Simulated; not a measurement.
## NaCrGe2O6: paramagnetic NMR shifts

Wanted: contact shifts and dipolar anisotropies of 23Na, 17O and 73Ge in paramagnetic NaCrGe2O6 at 320 K.

Calculated with an electronic-structure code; DFT, PBEsol+U, plane-wave PAW, default files (PAW set soft_2), collinear spin, scalar-relativistic.

## 1. The starting structure

It takes space group C2/c (No. 15, monoclinic). The conventional cell has a = 9.915 Å, b = 8.844 Å, c = 5.459 Å, α = 90.00°, β = 107.55°, γ = 90.00°. Nearest to Ge lie 4 O at 1.73 to 1.78 Å. Cr has 6 O at 1.96 to 2.05 Å nearest. Na has 8 O at 2.39 to 2.72 Å nearest. Nearest to O lie 2 Ge at 1.76 to 1.78 Å and 2 Na at 2.45 to 2.72 Å. Nearest to O lie 1 Ge at 1.73 Å and 1 Cr at 1.96 Å and 1 Na at 2.48 Å. Nearest to O lie 1 Ge at 1.77 Å and 2 Cr at 2.01 to 2.05 Å and 1 Na at 2.39 Å. Farther neighbours and most contacts between anions are not listed.

The cell is an entry of the Crystallography Open Database; it need not be the form that is stable at ambient conditions. The atoms were relaxed beforehand at this level of theory at fixed cell, with all moments parallel.

## 2. The ferromagnetic state

With all Cr moments parallel, the spin density at each nucleus is that of the fully magnetised paramagnet. A Hubbard U holds the open shell closer to the ion than the plain functional does, which changes how much spin reaches the ligands.

The input, input.yaml:

```yaml
crystal:
  lattice:
    - [4.95755, -4.42205, 0.0]
    - [4.95755, 4.42205, 0.0]
    - [-1.6460647892, 0.0, 5.2054405154]
  atoms:
    - { symbol: Ge, position: [0.3872931211, 0.1929272177, 0.2252694373] }
    - { symbol: Ge, position: [0.8070727823, 0.6127068789, 0.2747305627] }
    - { symbol: Ge, position: [0.6127068789, 0.8070727823, 0.7747305627] }
    - { symbol: Ge, position: [0.1929272177, 0.3872931211, 0.7252694373] }
    - { symbol: Cr, position: [0.9125059992, 0.0874940008, 0.25], spin: 3.0 }
    - { symbol: Cr, position: [0.0874940008, 0.9125059992, 0.75], spin: 3.0 }
    - { symbol: Na, position: [0.6960082102, 0.3039917898, 0.75] }
    - { symbol: Na, position: [0.3039917898, 0.6960082102, 0.25] }
    - { symbol: O, position: [0.3802905659, 0.3501610212, 0.0034186806] }
    - { symbol: O, position: [0.6498389788, 0.6197094341, 0.4965813194] }
    - { symbol: O, position: [0.6197094341, 0.6498389788, 0.9965813194] }
    - { symbol: O, position: [0.3501610212, 0.3802905659, 0.5034186806] }
    - { symbol: O, position: [0.6343017, 0.0822185097, 0.3125600756] }
    - { symbol: O, position: [0.9177814903, 0.3656983, 0.1874399244] }
    - { symbol: O, position: [0.3656983, 0.9177814903, 0.6874399244] }
    - { symbol: O, position: [0.0822185097, 0.6343017, 0.8125600756] }
    - { symbol: O, position: [0.1868444939, 0.0209223021, 0.1288255598] }
    - { symbol: O, position: [0.9790776979, 0.8131555061, 0.3711744402] }
    - { symbol: O, position: [0.8131555061, 0.9790776979, 0.8711744402] }
    - { symbol: O, position: [0.0209223021, 0.1868444939, 0.6288255598] }
magnetization:
  spin_polarized: true
kpoints:
  mp_grid: { grid: [4, 4, 5] }
scf:
  lower_state_search: "off"
  occupations: { method: fermi_dirac, width: 0.02 }
hamiltonian:
  xc: pbesol
  hubbard: [{ species: Cr, l: d, u_eff: 3.7 }]
output:
  efg:
    contact_densities: true
    quadrupole_moments_barn: { Ge: -0.196, Cr: -0.15, Na: 0.104, O: -0.02558 }
  forces: false
  write_density: true
  write_potential: true
  elf: true
  volumetric_format: npy
```

Run with:

```console
dft run input.yaml --threads 4 --pin off --max-ram 16384MiB --backend cpu --events-out ev --progress --plain --runs-dir out
```

Numbers of over 12 decimals in the logs are rounded to 6 here.

Output:

```text
[a pick of lines, long numbers rounded; other set-up, energy and force rows are left out]
Functional definition: PBEsol
Crystal: 20 atoms, lattice volume = 228.233 Å³
Basis set: ecut = 420 eV, 4449 PW (Γ)
Symmetry: 4 space group operations
Magnetic group: BNS 15.85 (UNI 92), of the structure as read, at distance tolerance 6.1e-5 Å
k-points: 27 of 80
Functional: x = pbesol(κ = 0.804, μ = 0.123457), c = pbesol(β = 0.046)
SCF iter   1: F=—  HF=-33396.572338 eV  |F-HF|=—  |Δ(HF+E_count)|=         —  Δρ=5.22e-2 (↑5.22e-2 ↓4.54e-2)  dr2=1.09e1  dr2_m=1.47e0  M=6.000 μB ∫|m|=7.137 μB  β_m=0.30  ethr=3.10e-3  ⟨swp⟩=6.0  Hψ=19972  notcnv=0  defer=69
preconditioner: auto → Resta (q_TF=auto, 2.608 Å⁻¹)  ε∞=3.4  [insulator: Δε(μ)=0.942 eV  Ē_g=19.641 eV  σ=0.020 eV  W_gap=1.00  n_scr=64 (ndim 8)  ℏωp=30.5 eV  f_vac=0.000  D(μ)=0.00/eV (n_scr^D=0)  ε∞_Penn≈3.4]
SCF iter   2: F=—  HF=-33395.779788 eV  |F-HF|=—  |Δ(HF+E_count)|=   7.93e-1  Δρ=3.41e-2 (↑3.41e-2 ↓3.17e-2)  dr2=4.89e0  dr2_m=6.12e-1  M=6.000 μB ∫|m|=6.977 μB  β_m=0.30  ethr=3.10e-3  ⟨swp⟩=2.1  Hψ=8180  notcnv=0  defer=896
SCF iter   3: F=—  HF=-33395.207373 eV  |F-HF|=—  |Δ(HF+E_count)|=   5.72e-1  Δρ=1.59e-2 (↑1.59e-2 ↓1.48e-2)  dr2=5.58e-1  dr2_m=2.79e-1  M=6.000 μB ∫|m|=6.907 μB  β_m=0.30  ethr=2.81e-3  ⟨swp⟩=2.2  Hψ=10014  notcnv=0  defer=896
SCF iter   4: F=—  HF=-33395.507525 eV  |F-HF|=—  |Δ(HF+E_count)|=   3.00e-1  Δρ=1.06e-2 (↑1.00e-2 ↓1.06e-2)  dr2=3.33e-1  dr2_m=1.26e-1  M=6.000 μB ∫|m|=6.821 μB  β_m=0.65  ethr=3.20e-4  ⟨swp⟩=2.2  Hψ=7181  notcnv=0  defer=875
SCF iter   5: F=—  HF=-33395.930207 eV  |F-HF|=—  |Δ(HF+E_count)|=   4.23e-1  Δρ=5.69e-3 (↑5.69e-3 ↓5.17e-3)  dr2=1.93e-1  dr2_m=4.15e-3  M=6.000 μB ∫|m|=6.667 μB  β_m=0.56  ethr=1.92e-4  ⟨swp⟩=3.6  Hψ=11188  notcnv=0  defer=869
SCF iter   6: F=—  HF=-33395.895150 eV  |F-HF|=—  |Δ(HF+E_count)|=   3.51e-2  Δρ=2.00e-3 (↑2.00e-3 ↓1.09e-3)  dr2=1.20e-2  dr2_m=3.69e-3  M=6.000 μB ∫|m|=6.587 μB  β_m=0.67  ethr=1.11e-4  ⟨swp⟩=2.7  Hψ=11129  notcnv=0  defer=849
SCF iter   7: F=—  HF=-33395.896912 eV  |F-HF|=—  |Δ(HF+E_count)|=   1.76e-3  Δρ=7.15e-4 (↑6.37e-4 ↓7.15e-4)  dr2=2.15e-3  dr2_m=5.79e-4  M=6.000 μB ∫|m|=6.556 μB  β_m=0.77  ethr=6.92e-6  ⟨swp⟩=2.7  Hψ=8341  notcnv=0  defer=832
SCF iter   8: F=—  HF=-33395.897462 eV  |F-HF|=—  |Δ(HF+E_count)|=   5.51e-4  Δρ=1.75e-4 (↑1.43e-4 ↓1.75e-4)  dr2=1.80e-4  dr2_m=1.49e-5  M=6.000 μB ∫|m|=6.530 μB  β_m=0.77  ethr=1.24e-6  ⟨swp⟩=2.1  Hψ=8567  notcnv=0  defer=831
SCF iter   9: F=—  HF=-33395.897474 eV  |F-HF|=—  |Δ(HF+E_count)|=   1.17e-5  Δρ=9.07e-5 (↑9.05e-5 ↓9.07e-5)  dr2=5.67e-5  dr2_m=1.08e-6  M=6.000 μB ∫|m|=6.525 μB  β_m=0.68  ethr=1.04e-7  ⟨swp⟩=2.0  Hψ=9699  notcnv=0  defer=831
SCF iter  10: F=—  HF=-33395.897321 eV  |F-HF|=—  |Δ(HF+E_count)|=   1.53e-4  Δρ=3.45e-5 (↑3.45e-5 ↓2.16e-5)  dr2=4.57e-6  dr2_m=2.83e-7  M=6.000 μB ∫|m|=6.524 μB  β_m=0.78  ethr=3.26e-8  ⟨swp⟩=2.0  Hψ=7845  notcnv=0  defer=831
SCF iter  11: F=—  HF=-33395.897323 eV  |F-HF|=—  |Δ(HF+E_count)|=   1.73e-6  Δρ=1.19e-5 (↑1.19e-5 ↓9.80e-6)  dr2=7.64e-7  dr2_m=2.59e-8  M=6.000 μB ∫|m|=6.524 μB  β_m=0.78  ethr=2.63e-9  ⟨swp⟩=2.0  Hψ=8211  notcnv=0  defer=831
SCF iter  12: F=—  HF=-33395.897323 eV  |F-HF|=—  |Δ(HF+E_count)|=   1.16e-7  Δρ=4.40e-6 (↑3.89e-6 ↓4.40e-6)  dr2=1.37e-7  dr2_m=1.32e-9  M=6.000 μB ∫|m|=6.524 μB  β_m=0.70  ethr=4.39e-10  ⟨swp⟩=2.0  Hψ=9699  notcnv=0  defer=831
SCF iter  13: F=-33395.897323 eV  HF=-33395.897323 eV  |F-HF|=2.54e-9  |Δ(HF+E_count)|=   1.31e-8  Δρ=2.15e-6 (↑2.15e-6 ↓1.07e-6)  dr2=2.09e-8  dr2_m=1.12e-9  M=6.000 μB ∫|m|=6.524 μB  ethr=5.75e-11  ⟨swp⟩=9.4  Hψ=19454  notcnv=0
SCF 1 converged in 13 iterations: F = -33395.897323 eV  dr2 = 2.09e-8
SCF converged after 13 iterations
Magnetization: 6.0000 μB (90.0000 up, 84.0000 down)
Absolute magnetization: 6.5351 μB (∫|ρ↑−ρ↓|, with the PAW one-centre terms)
Per-site moments (μB) at R_I (Å): [(0.00339442, 0.713488), (0.00339442, 0.713488), (0.00339442, 0.713488), (0.00339442, 0.713488), (2.442404, 0.808097), (2.442404, 0.808097), (0.00115714, 0.987486), (0.00115714, 0.987486), (0.00331587, 0.725473), (0.00331587, 0.725473), (0.00331587, 0.725473), (0.00331587, 0.725473), (-0.0050676, 0.713488), (-0.0050676, 0.713488), (-0.0050676, 0.713488), (-0.0050676, 0.713488), (-0.030299, 0.728177), (-0.030299, 0.728177), (-0.030299, 0.728177), (-0.030299, 0.728177)]
Free energy (F): -33395.897323 eV
Fermi energy:    8.396813 eV
--- PAW observables at the nuclei: V_zz in 10²¹ V/m², potentials from the cell's mean, atoms counted from 1 ---
  atom   1  Ge V_zz =    -6.303021   η = 0.4379   by run symmetry: allowed   C_q = +29.8716 MHz
            electrostatic potential = -4320.419494 V   contact ρ = 209808.409522 e/Å³   contact ρ_s (e/Å³): all electrons +0.954219, valence +0.930057
  atom   2  Ge V_zz =    -6.303021   η = 0.4379   by run symmetry: allowed   C_q = +29.8716 MHz
            electrostatic potential = -4320.419494 V   contact ρ = 209808.409522 e/Å³   contact ρ_s (e/Å³): all electrons +0.954219, valence +0.930057
  atom   3  Ge V_zz =    -6.303021   η = 0.4379   by run symmetry: allowed   C_q = +29.8716 MHz
            electrostatic potential = -4320.419494 V   contact ρ = 209808.409522 e/Å³   contact ρ_s (e/Å³): all electrons +0.954219, valence +0.930057
  atom   4  Ge V_zz =    -6.303021   η = 0.4379   by run symmetry: allowed   C_q = +29.8716 MHz
            electrostatic potential = -4320.419494 V   contact ρ = 209808.409522 e/Å³   contact ρ_s (e/Å³): all electrons +0.954219, valence +0.930057
  atom   5  Cr V_zz =    -0.546982   η = 0.9814   by run symmetry: allowed   C_q = +1.9839 MHz
            electrostatic potential = -2855.738470 V   contact ρ = 76139.012483 e/Å³   contact ρ_s (e/Å³): all electrons -2.455808, valence +3.294575
  atom   6  Cr V_zz =    -0.546982   η = 0.9814   by run symmetry: allowed   C_q = +1.9839 MHz
            electrostatic potential = -2855.738470 V   contact ρ = 76139.012483 e/Å³   contact ρ_s (e/Å³): all electrons -2.455808, valence +3.294575
  atom   7  Na V_zz =    +0.999012   η = 0.5657   by run symmetry: allowed   C_q = +2.5122 MHz
            electrostatic potential = -981.385713 V   contact ρ = 5875.999221 e/Å³   contact ρ_s (e/Å³): all electrons +0.050466, valence +0.049303
  atom   8  Na V_zz =    +0.999012   η = 0.5657   by run symmetry: allowed   C_q = +2.5122 MHz
            electrostatic potential = -981.385713 V   contact ρ = 5875.999221 e/Å³   contact ρ_s (e/Å³): all electrons +0.050466, valence +0.049303
  atom   9  O  V_zz =   +11.297829   η = 0.5408   by run symmetry: allowed   C_q = -6.9880 MHz
            electrostatic potential = -622.225292 V   contact ρ = 2143.077909 e/Å³   contact ρ_s (e/Å³): all electrons +0.076096, valence +0.080376
  atom  10  O  V_zz =   +11.297829   η = 0.5408   by run symmetry: allowed   C_q = -6.9880 MHz
            electrostatic potential = -622.225292 V   contact ρ = 2143.077909 e/Å³   contact ρ_s (e/Å³): all electrons +0.076096, valence +0.080376
  atom  11  O  V_zz =   +11.297829   η = 0.5408   by run symmetry: allowed   C_q = -6.9880 MHz
            electrostatic potential = -622.225292 V   contact ρ = 2143.077909 e/Å³   contact ρ_s (e/Å³): all electrons +0.076096, valence +0.080376
  atom  12  O  V_zz =   +11.297829   η = 0.5408   by run symmetry: allowed   C_q = -6.9880 MHz
            electrostatic potential = -622.225292 V   contact ρ = 2143.077909 e/Å³   contact ρ_s (e/Å³): all electrons +0.076096, valence +0.080376
  atom  13  O  V_zz =   +10.911649   η = 0.2702   by run symmetry: allowed   C_q = -6.7491 MHz
            electrostatic potential = -622.888079 V   contact ρ = 2143.354839 e/Å³   contact ρ_s (e/Å³): all electrons -0.082905, valence -0.089711
  atom  14  O  V_zz =   +10.911649   η = 0.2702   by run symmetry: allowed   C_q = -6.7491 MHz
            electrostatic potential = -622.888079 V   contact ρ = 2143.354839 e/Å³   contact ρ_s (e/Å³): all electrons -0.082905, valence -0.089711
  atom  15  O  V_zz =   +10.911649   η = 0.2702   by run symmetry: allowed   C_q = -6.7491 MHz
            electrostatic potential = -622.888079 V   contact ρ = 2143.354839 e/Å³   contact ρ_s (e/Å³): all electrons -0.082905, valence -0.089711
  atom  16  O  V_zz =   +10.911649   η = 0.2702   by run symmetry: allowed   C_q = -6.7491 MHz
            electrostatic potential = -622.888079 V   contact ρ = 2143.354839 e/Å³   contact ρ_s (e/Å³): all electrons -0.082905, valence -0.089711
  atom  17  O  V_zz =    +8.577842   η = 0.8657   by run symmetry: allowed   C_q = -5.3056 MHz
            electrostatic potential = -622.169631 V   contact ρ = 2143.012288 e/Å³   contact ρ_s (e/Å³): all electrons -0.170355, valence -0.225372
  atom  18  O  V_zz =    +8.577842   η = 0.8657   by run symmetry: allowed   C_q = -5.3056 MHz
            electrostatic potential = -622.169631 V   contact ρ = 2143.012288 e/Å³   contact ρ_s (e/Å³): all electrons -0.170355, valence -0.225372
  atom  19  O  V_zz =    +8.577842   η = 0.8657   by run symmetry: allowed   C_q = -5.3056 MHz
            electrostatic potential = -622.169631 V   contact ρ = 2143.012288 e/Å³   contact ρ_s (e/Å³): all electrons -0.170355, valence -0.225372
  atom  20  O  V_zz =    +8.577842   η = 0.8657   by run symmetry: allowed   C_q = -5.3056 MHz
            electrostatic potential = -622.169631 V   contact ρ = 2143.012288 e/Å³   contact ρ_s (e/Å³): all electrons -0.170355, valence -0.225372
--- Band table (eV; the first three rows and the last of 54) ---
  k-point 0 ↑: bands = ["-64.9509", "-64.9459", "-41.5992", "-41.5992", "-36.4451", "-36.3920", "-36.3800", "-36.3711", "-36.3623", "-36.3506", "-16.9875", "-16.9799", "-16.8721", "-16.8680", "-16.7974", "-16.7921", "-16.7914", "-16.7873", "-16.7548", "-16.7517", "-16.7353", "-16.7309", "-16.5815", "-16.5788", "-16.5723", "-16.5714", "-16.5622", "-16.5614", "-16.5389", "-16.5384", "-13.7430", "-13.7355", "-13.7188",  [...]
  k-point 1 ↑: bands = ["-64.9504", "-64.9464", "-41.5993", "-41.5992", "-36.4411", "-36.3996", "-36.3795", "-36.3721", "-36.3583", "-36.3505", "-16.9770", "-16.9702", "-16.8830", "-16.8797", "-16.7962", "-16.7929", "-16.7906", "-16.7876", "-16.7536", "-16.7503", "-16.7373", "-16.7342", "-16.5822", "-16.5796", "-16.5744", "-16.5733", "-16.5587", "-16.5577", "-16.5402", "-16.5396", "-13.7416", "-13.7354", "-13.7219",  [...]
  k-point 2 ↑: bands = ["-64.9491", "-64.9477", "-41.5994", "-41.5993", "-36.4302", "-36.4149", "-36.3774", "-36.3745", "-36.3531", "-36.3508", "-16.9487", "-16.9438", "-16.9124", "-16.9095", "-16.7942", "-16.7932", "-16.7896", "-16.7885", "-16.7495", "-16.7466", "-16.7426", "-16.7411", "-16.5820", "-16.5794", "-16.5789", "-16.5768", "-16.5513", "-16.5504", "-16.5444", "-16.5437", "-13.7384", "-13.7360", "-13.7255",  [...]
  k-point 26 ↓: bands = ["-61.9039", "-61.9022", "-41.5974", "-41.5974", "-33.4773", "-33.4590", "-33.3898", "-33.3867", "-33.3425", "-33.3391", "-16.9453", "-16.9411", "-16.9089", "-16.9041", "-16.7925", "-16.7907", "-16.7873", "-16.7868", "-16.7442", "-16.7429", "-16.7390", "-16.7368", "-16.5785", "-16.5771", "-16.5759", "-16.5743", "-16.5476", "-16.5470", "-16.5408", "-16.5402", "-13.7440", "-13.7357", "-13.7291", [...]
Occupation matrices written to <dir>
```

The job ended after 17 s (4 threads of Intel Xeon 6975P-C (Granite Rapids), shared host; peak memory 1.8 GiB; 65 s of CPU time).

The cell holds 6.00 μB on 2 Cr, so S = 1.50. The contact field is B = (2μ₀/3) μB ρ_s, 7.769 T for 1 e/Å³, and A_iso = γB/(2πS) sums over all ions. The valence part leaves out the polarisation of the shells that the files keep in the core (H has none; for Li and Na most or all inner electrons count as valence):

```
site  atom  atoms in cell                                         links to Cr  field (T)  valence part (T)  A_iso (MHz)
  Na     7              2                3 Cr through links of 97 to 102° (6)      0.392             0.383         2.95
O(1)     9              4                                  no Cr within 3.2 Å      0.591             0.624        -2.28
O(2)    13              4                            bonded to 1 Cr at 1.96 Å     -0.644            -0.697         2.48
O(3)    17              4                    bonded to 2 Cr at 2.01 to 2.05 Å      -1.32             -1.75         5.09
  Ge     1              4  3 Cr through links of 118 to 123° (2) and 139° (1)       7.41              7.23        -7.36
```

Spin density in the ab plane of the conventional cell at fractional z = 0.225, with atoms of Ge and Cr and Na and O within 0.2 Å of it.

Ten even steps from '_' (-0.1 e/Å³) to '@' (3.1 e/Å³), each cell a mean:
```
--__________________________________________________..--
@@--..______________________________________________--%%
%%--________________________________________________::##
::____________________________________________________::
________________________________________________________
________________________________________________________
________________________________________________________
________________________________________________________
________________________________________________________
________________________________________________________
________________________________________________________
________________________________________________________
________________________..----__________________________
________________________--%%@@--..______________________
________________________::##%%--________________________
__________________________::::__________________________
________________________________________________________
________________________________________________________
________________________________________________________
________________________________________________________
________________________________________________________
________________________________________________________
________________________________________________________
________________________________________________________
```
Columns run along a (9.9 Å), rows up along b (8.8 Å), edges of the conventional cell, whose origin can differ from the input's. Atoms in or near the plane, at fractional coordinates: Ge at (0.29, 0.10), Ge at (0.79, 0.60), Cr at (0.00, 0.91), Cr at (0.50, 0.41), Na at (0.00, 0.30), Na at (0.50, 0.80), O at (0.14, 0.78), O at (0.64, 0.28).

[end of part 1 of 2]

[Logs are printed without paths, hosts, clocks, repeated set-up lines and the standing remarks that a program may print on its own settings, such as how far it seeks lower states.]

[Hosts, paths, dates, database ids (printed as entryN), source tags and the programs' standing remarks are cut or masked in the printed files.]
